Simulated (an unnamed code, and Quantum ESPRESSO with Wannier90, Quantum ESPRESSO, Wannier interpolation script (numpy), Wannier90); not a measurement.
**TiMo: Hall conductivities by two programs**

Aim: run one cell of TiMo through two programs and see how far the Hall conductivities agree.

Calculated with the unnamed code, and Quantum ESPRESSO with Wannier90; PBE, plane waves, spinors with spin–orbit coupling; Wannier interpolation.

Most raw output is cut from this account.

## 1. The starting structure

It takes space group Cmmm (No. 65, orthorhombic). Conventional cell: a = 3.187 Å, b = 4.721 Å, c = 4.251 Å, α = 90.00°, β = 90.00°, γ = 90.00°. Nearest to Ti lie 4 Mo at 2.66 Å and 4 Ti at 2.85 Å. Nearest to Mo lie 4 Ti at 2.66 Å and 4 Mo at 2.85 Å. Farther neighbours are not listed.

Coordinates:

```cif
data_structure
_symmetry_space_group_name_H-M 'Cmmm'
_symmetry_Int_Tables_number 65
_cell_length_a 3.1871
_cell_length_b 4.7208
_cell_length_c 4.2507
_cell_angle_alpha 90.000
_cell_angle_beta 90.000
_cell_angle_gamma 90.000
_cell_volume 63.96
loop_
_atom_site_label
_atom_site_type_symbol
_atom_site_symmetry_multiplicity
_atom_site_Wyckoff_symbol
_atom_site_fract_x
_atom_site_fract_y
_atom_site_fract_z
_atom_site_occupancy
Ti1 Ti 2 c 0.50000 0.00000 0.50000 1
Mo1 Mo 2 a 0.00000 0.00000 0.00000 1
```

The cell is taken from the Materials Project. The cell comes from a database of computed structures and need not be a phase that has been made.

## 2. Self-consistent run, the unnamed code

Without spin–orbit coupling the spin Hall conductivity of a non-magnetic crystal vanishes, so the run uses two-component states. It also sets the energy scale for the windows of the Wannier step. A path through the zone is solved too, as a test for the model.

Contents of input.yaml:

```yaml
crystal:
  lattice:
    - [1.593572, -2.3604228448, 0.0]
    - [1.593572, 2.3604228448, 0.0]
    - [0.0, 0.0, 4.2507215034]
  atoms:
    - { symbol: Ti, position: [0.5, 0.5, 0.5] }
    - { symbol: Mo, position: [0.0, 0.0, 0.0] }
kpoints:
  mp_grid: { grid: [8, 8, 5] }
  band_path:
    path:
      - [0.0, 0.0, 0.0]
      - [-0.5, 0.5, 0.0]
      - [-0.3639472297, 0.6360527703, 0.0]
      - [0.3639472297, 0.3639472297, 0.0]
      - [0.0, 0.0, 0.0]
      - [0.0, 0.0, 0.5]
    npoints: 15
scf:
  occupations: { method: fermi_dirac, width: 0.05 }
  n_extra_bands: 28
  max_iter: 120
  lower_state_search: "off"
hamiltonian:
  xc: pbe
  pseudopotentials: { kind: paw_fr, paw: { folder: soft_1 } }
magnetization:
  noncollinear: true
  spin_orbit: true
output:
  write_bands: true
  eigenvalues: true
checkpoint:
  write: ck
```

Command:

```sh
$ dft run input.yaml --threads 4 --pin off --max-ram 9216MiB --backend cpu --events-out ev --progress --plain --runs-dir out
```

The job ended after 12 s (4 threads of Arm Neoverse V1, shared host; peak memory 0.59 GiB; 45 s of CPU time).

This step gave:

* Fermi energy: 17.18 eV

The run, held to time reversal, converged; its Fermi energy lies at 17.18 eV on this program's zero.

## 3. The Wannier set

The dense sums are done on a tight-binding model made from this coarse mesh. The frozen window covers the Fermi energy, where the model has to be best; the outer window reaches high to give the trial orbitals states to project on.

Trial orbitals: Ti 4s, Ti 4p, Ti 3d, Mo 5s, Mo 5p and Mo 4d (36 spinor functions). The windows are counted from the Fermi energy of the run before: outer to 39.2 eV above it, frozen to 3.0 eV.

input.yaml, the sections that differ from step 2:

```yaml
kpoints:
  mp_grid: { grid: [8, 8, 5] }
checkpoint:
  read: ck
output:
  wannier:
    kmesh: [5, 5, 3]
    projections:
      - { species: Ti, l: s, shell: 4 }
      - { species: Ti, l: p, shell: 4 }
      - { species: Ti, l: d, shell: 3 }
      - { species: Mo, l: s, shell: 5 }
      - { species: Mo, l: p, shell: 5 }
      - { species: Mo, l: d, shell: 4 }
    seedname: w
    disentanglement:
      window: [10.69, 56.37]
      frozen_window: [10.69, 20.18]
      conv_tol: 1.0e-07
      mix: 1.0
    minimise: true
    stability_check: false
    conv_tol: 1.0e-05
    max_iter: 1500
    write_tb: true
# crystal, scf, hamiltonian, magnetization: as in step 2
```

It took 24 s on 4 threads; peak memory 0.58 GiB; 77 s of CPU time.

Numbers from this step:

```yaml
gauge_invariant_spread: 30.63 Å²
total_spread: 36.64 Å²
line_searches_of_the_spread: 480
subspace_iterations: 194
```

## 4. Berry-phase sums

Now the model is summed over the zone. Several meshes show the convergence; the finer ones use the symmetry of the state to skip equivalent points.

A script picks the subspace from the projections, lowers the spread by a short descent, and takes spin and orbital operators from the orthonormalised projections. Pairs of states closer than 0.02 eV are damped in the spin and orbital sums (the key broadening serves the optics alone). Meshes are rounded to multiples of the Wannier mesh, and the results are averaged over the point group, which imposes its zeros and equalities. The tops of the windows are set anew from the energies on the Wannier mesh. The key l_leaves_out drops the listed p shells from the orbital operator. 

Contents of berry.in:

```
seed = w
model = projections
fermi_energy = 17.17508
temperature = 300
threads = 4
electrons = 10
meshes = 20 20 12  45 45 27  70 70 42
reduce_mesh = true
outer_window = 10.69 55.28
frozen_window = 10.69 20.18
subspace_iterations = 15
spread_steps = 150
start = atomic
l_leaves_out = 2 5  # p shells of the metals
broadening = 0.05
bands_file = bands.tsv
path = 0 0 0  -0.5 0.5 0  -0.36394723 0.63605277 0  0.36394723 0.36394723 0  0 0 0  0 0 0.5
check_window = 1.5
```

Command:

```sh
$ python berry.py berry.in
```

The job ended after 68 s (4 threads; peak memory 0.42 GiB; 3.3 min of CPU time).

Counting electrons on the dense mesh moves the Fermi energy by -34 meV from the typed one; the mesh and smearing of the self-consistent run and the miss of the model all enter. All sums of the script use the moved value.

The model follows the run's bands within 1.5 eV of the Fermi energy to 21 meV r.m.s. and 84 meV at worst, inside the 50 and 400 meV that were set as limits.

On the meshes from coarse to fine the spin Hall component z:xy at 300 K reads -84, -97 and -95 (hbar/e) S/cm. The last step changes it by about 2 %.

T = 300 K, mesh [70, 70, 42]. Spin Hall conductivity against shift of the Fermi energy, zero at the neutral filling; values in (hbar/e) S/cm:

| shift of the Fermi energy (eV) | z:xy | x:yz | y:zx |
| --- | --- | --- | --- |
| -1.50 | -182 | -64.7 | -190 |
| -1.35 | -180 | 236 | -117 |
| -1.20 | -234 | 148 | 66.3 |
| -1.05 | -176 | -22.3 | 80.7 |
| -0.95 | -56.6 | -117 | 145 |
| -0.80 | -140 | -269 | 259 |
| -0.65 | -490 | -502 | 131 |
| -0.50 | -398 | -194 | 158 |
| -0.35 | -276 | 31.9 | 35.9 |
| -0.20 | -244 | 63.7 | -53.3 |
| -0.05 | -114 | 126 | -313 |
| 0.00 | -95.4 | 115 | -379 |
| 0.05 | -90.1 | 80.2 | -378 |
| 0.20 | -108 | -69.2 | -288 |
| 0.35 | -107 | -132 | -388 |
| 0.50 | -122 | -174 | -451 |
| 0.65 | -304 | -414 | -371 |
| 0.80 | -332 | -420 | -210 |
| 0.95 | -381 | -293 | -205 |
| 1.05 | -225 | -294 | -320 |
| 1.20 | -142 | -301 | -319 |
| 1.35 | -156 | -199 | -245 |
| 1.50 | -222 | -164 | -224 |

## 5. SCF on spinors, Quantum ESPRESSO

The second program starts from the same cell.

Contents of scf.in:

```
&control
  calculation = 'scf', prefix = 'w', outdir = './tmp', pseudo_dir = './pseudo'
/
&system
  ibrav = 0, nat = 2, ntyp = 2
  ecutwfc = 71
  occupations = 'smearing', smearing = 'fd', degauss = 0.003675
  nbnd = 55
  noncolin = .true., lspinorb = .true.
/
&electrons
  conv_thr = 1e-09, mixing_beta = 0.1, mixing_mode = 'TF', electron_maxstep = 100
/
CELL_PARAMETERS angstrom
 1.59357200 -2.36042284 0.00000000
 1.59357200 2.36042284 0.00000000
 0.00000000 0.00000000 4.25072150
ATOMIC_SPECIES
 Ti 1.0 Ti.upf
 Mo 1.0 Mo.upf
ATOMIC_POSITIONS crystal
 Ti 0.50000000 0.50000000 0.50000000
 Mo 0.00000000 0.00000000 0.00000000
K_POINTS automatic
 8 8 5 0 0 0
```

Command:

```sh
$ OMP_NUM_THREADS=1 mpirun -n 4 pw.x -nk 4 -in scf.in > scf.out
```

This step gave:

| Item | Value |
| --- | --- |
| Fermi energy | 17.39 eV |

The run, held to time reversal, converged; its Fermi energy lies at 17.39 eV on this program's zero.

## 6. States on the Wannier mesh

This interface needs every point of a uniform mesh, without symmetry, and many empty states for the outer window.

Contents of nscf.in:

```
&control
  calculation = 'nscf', prefix = 'w', outdir = './tmp', pseudo_dir = './pseudo', verbosity = 'low'
/
&system
  ibrav = 0, nat = 2, ntyp = 2
  ecutwfc = 71
  occupations = 'smearing', smearing = 'fd', degauss = 0.003675
  nbnd = 90
  noncolin = .true., lspinorb = .true.
  nosym = .true., noinv = .true.
/
&electrons
  conv_thr = 1e-09, mixing_beta = 0.1, mixing_mode = 'TF', electron_maxstep = 100, diago_full_acc = .true.
/
CELL_PARAMETERS angstrom
 1.59357200 -2.36042284 0.00000000
 1.59357200 2.36042284 0.00000000
 0.00000000 0.00000000 4.25072150
ATOMIC_SPECIES
 Ti 1.0 Ti.upf
 Mo 1.0 Mo.upf
ATOMIC_POSITIONS crystal
 Ti 0.50000000 0.50000000 0.50000000
 Mo 0.00000000 0.00000000 0.00000000
K_POINTS crystal
75
 0.0000000000 0.0000000000 0.0000000000 0.01333333
 0.0000000000 0.0000000000 0.3333333333 0.01333333
 0.0000000000 0.0000000000 0.6666666667 0.01333333
 ... (the rest of the uniform mesh)
```

Command:

```sh
$ OMP_NUM_THREADS=1 mpirun -n 4 pw.x -nk 4 -in nscf.in > nscf.out
```

## 7. Overlaps, projections and spin matrices

Overlaps between neighbouring points give spreads and the position operator; the spin matrices serve the spin current.

Contents of pw2wan.in:

```
&inputpp
  outdir = './tmp', prefix = 'w', seedname = 'w'
  write_mmn = .true., write_amn = .true., write_spn = .true., spn_formatted = .true.
/
```

Command:

```sh
$ OMP_NUM_THREADS=1 mpirun -n 4 pw2wannier90.x -in pw2wan.in > pw2wannier90.out
```

## 8. Wannier90

The subspace is chosen for smoothness across the zone with the frozen states kept; with no localisation steps the functions are the projections of the trial orbitals on that subspace.

Contents of w.win:

```
num_wann = 36
num_bands = 74
exclude_bands = 1-16
dis_win_max = 59.53
dis_froz_max = 20.39
dis_num_iter = 40
dis_conv_tol = 1e-7
dis_mix_ratio = 0.8
num_iter = 0
conv_tol = 1e-6
conv_window = 4
num_print_cycles = 50
guiding_centres = true
spinors = true
spn_formatted = true
write_u_matrices = true
begin projections
f=0.500000,0.500000,0.500000:s;p;d
f=0.000000,0.000000,0.000000:s;p;d
end projections
begin unit_cell_cart
ang
 1.59357200 -2.36042284 0.00000000
 1.59357200 2.36042284 0.00000000
 0.00000000 0.00000000 4.25072150
end unit_cell_cart
begin atoms_frac
Ti 0.50000000 0.50000000 0.50000000
Mo 0.00000000 0.00000000 0.00000000
end atoms_frac
mp_grid = 5 5 3
begin kpoints
 0.0000000000 0.0000000000 0.0000000000
 0.0000000000 0.0000000000 0.3333333333
 0.0000000000 0.0000000000 0.6666666667
 ... (the rest of the uniform mesh)
end kpoints
```

Command:

```sh
$ OMP_NUM_THREADS=1 mpirun -n 4 wannier90.x w > wannier90.out
```

Wannier90's subspace iteration was stopped at its cap, which is common practice; the check of the interpolation is the first test of the model.

Numbers from this step:

```
gauge-invariant spread : 29.68 Å²
diagonal spread        : 1.68e-4 Å²
off-diagonal spread    : 20.87 Å²
total spread           : 50.55 Å²
```

Interpolated by postw90 (geninterp) along a path through the zone, the model misses the run's bands near the Fermi energy by 29 meV r.m.s. (124 meV at most).

## 9. Sums over the zone

The same sums are made on Wannier90's model.

A script takes Wannier90's subspace and gauge as they are, with no iterations of its own, and reads the exact spin matrices. Pairs of states closer than 0.02 eV are damped in the spin and orbital sums (the key broadening serves the optics alone). Meshes are rounded to multiples of the Wannier mesh, and the results are averaged over the point group, which imposes its zeros and equalities. The key l_leaves_out drops the listed p shells from the orbital operator. 

Contents of berry.in:

```
seed = w
model = wannier90
reduce_mesh = true
fermi_energy = 17.38917
temperature = 300
threads = 4
electrons = 10
meshes = 20 20 12  45 45 27  70 70 42
outer_window = 10.85 59.53
frozen_window = 10.85 20.39
l_leaves_out = 2 5  # p shells of the metals
broadening = 0.2
```

Command:

```sh
$ python berry.py berry.in
```

The job ended after 45 s (4 threads; peak memory 0.4 GiB; 2.8 min of CPU time).

Counting electrons on the dense mesh moves the Fermi energy by -29 meV from the typed one; the mesh and smearing of the self-consistent run and the miss of the model all enter. All sums of the script use the moved value.

The model follows the run's bands within 1.5 eV of the Fermi energy to 29 meV r.m.s. and 124 meV at worst, inside the 50 and 400 meV that were set as limits.

On the meshes from coarse to fine the spin Hall component z:xy at 300 K reads -75, -77 and -74 (hbar/e) S/cm. The last step changes it by about 4 %.

## 10. Side by side

Potentials: PAW in the unnamed code, norm-conserving in Quantum ESPRESSO. Cutoffs 420 and 966 eV, self-consistent meshes 8×8×5 and 8×8×5, smearing 0.05 and 0.05 eV.

| quantity | unnamed code | Quantum ESPRESSO |
| --- | --- | --- |
| spin Hall conductivity ((hbar/e) S/cm) | -95 | -74 |
| miss along the path near the Fermi energy, r.m.s. (eV) | 0.02099 | 0.0291 |

The runs together, line x:yz. Spin Hall conductivity, x:yz against shift of the Fermi energy, zero at the neutral filling; values in (hbar/e) S/cm:

| shift of the Fermi energy (eV) | unnamed code | Quantum ESPRESSO |
| --- | --- | --- |
| -1.50 | -64.7 | -28.1 |
| -1.35 | 236 | 217 |
| -1.20 | 148 | 50.7 |
| -1.05 | -22.3 | -61.8 |
| -0.95 | -117 | -150 |
| -0.80 | -269 | -323 |
| -0.65 | -502 | -476 |
| -0.50 | -194 | -222 |
| -0.35 | 31.9 | 48.7 |
| -0.20 | 63.7 | 29.9 |
| -0.05 | 126 | 118 |
| 0.00 | 115 | 110 |
| 0.05 | 80.2 | 70.7 |
| 0.20 | -69.2 | -35.8 |
| 0.35 | -132 | -99.4 |
| 0.50 | -174 | -132 |
| 0.65 | -414 | -393 |
| 0.80 | -420 | -352 |
| 0.95 | -293 | -243 |
| 1.05 | -294 | -282 |
| 1.20 | -301 | -274 |
| 1.35 | -199 | -198 |
| 1.50 | -164 | -171 |

## 11. A check by hand

The volume an atom is 15.99 Å³, and its cube root, d = 2.52 Å, serves as a length scale. One conductance quantum over that length gives (e²/h)/d = 3.874×10⁻⁵ S / 2.52×10⁻⁸ cm = 1537 S/cm. The computed -74 (ħ/e) × S/cm is -0.05 of that. For a sample with a resistivity of 50 μΩ cm (σ = 2×10⁴ S/cm, a value assumed for the example) the spin Hall angle, θ = (2e/ħ) σ_s/σ, would be 2 × -74/20000 = -0.74 %; authors who leave out the factor 2 quote half of that.

## 12. Outcome

```yaml
spin_hall_conductivity_dft: -95 (hbar/e) S/cm
spin_hall_conductivity_quantum_espresso: -74 (hbar/e) S/cm
```

In words: The spin Hall conductivities, -95 and -74, differ by 22 % of the larger, more than the last mesh step of either sum. The cause can lie in the models or in the self-consistent states themselves; these runs don't tell which. Over the scan the two curves (x:yz) lie furthest apart at a shift of -1.20 eV (148 against 50.7), which is 19 % of the larger curve's peak. Both models are summed by one script on like meshes, so this tests the states and the Wannier functions, not the sum. The spin operators differ too: projected for the unnamed code, exact for Quantum ESPRESSO. postw90, at 0 K, on coarse meshes and at the typed Fermi energy (+29 meV from the one used above), gives a spin Hall component z:xy of -154 on 20×20×12; sums at 0 K on such meshes scatter, so these are rough checks. Only the intrinsic part is computed; wherever there are carriers, scattering adds side-jump and skew parts of either sign. The cell comes from a database of computed structures and need not be a phase that has been made.

[Logs and program files are shortened in this print: banners, set-up blocks, solver, clock and traceback lines can be left out without a mark of their own.]

[Logs are printed without paths, hosts, clocks, repeated set-up lines and the standing remarks that a program may print on its own settings, such as how far it seeks lower states.]

[Hosts, paths, dates, database ids (printed as entryN), source tags and the programs' standing remarks are cut or masked in the printed files.]

[Where a cell is said to come from a database of computed structures, the database is the Materials Project.]

[Lattice constants of own cells that a recipe calls measured were typed without a cited source.]

[This study's Quantum ESPRESSO runs used version 7.5.]
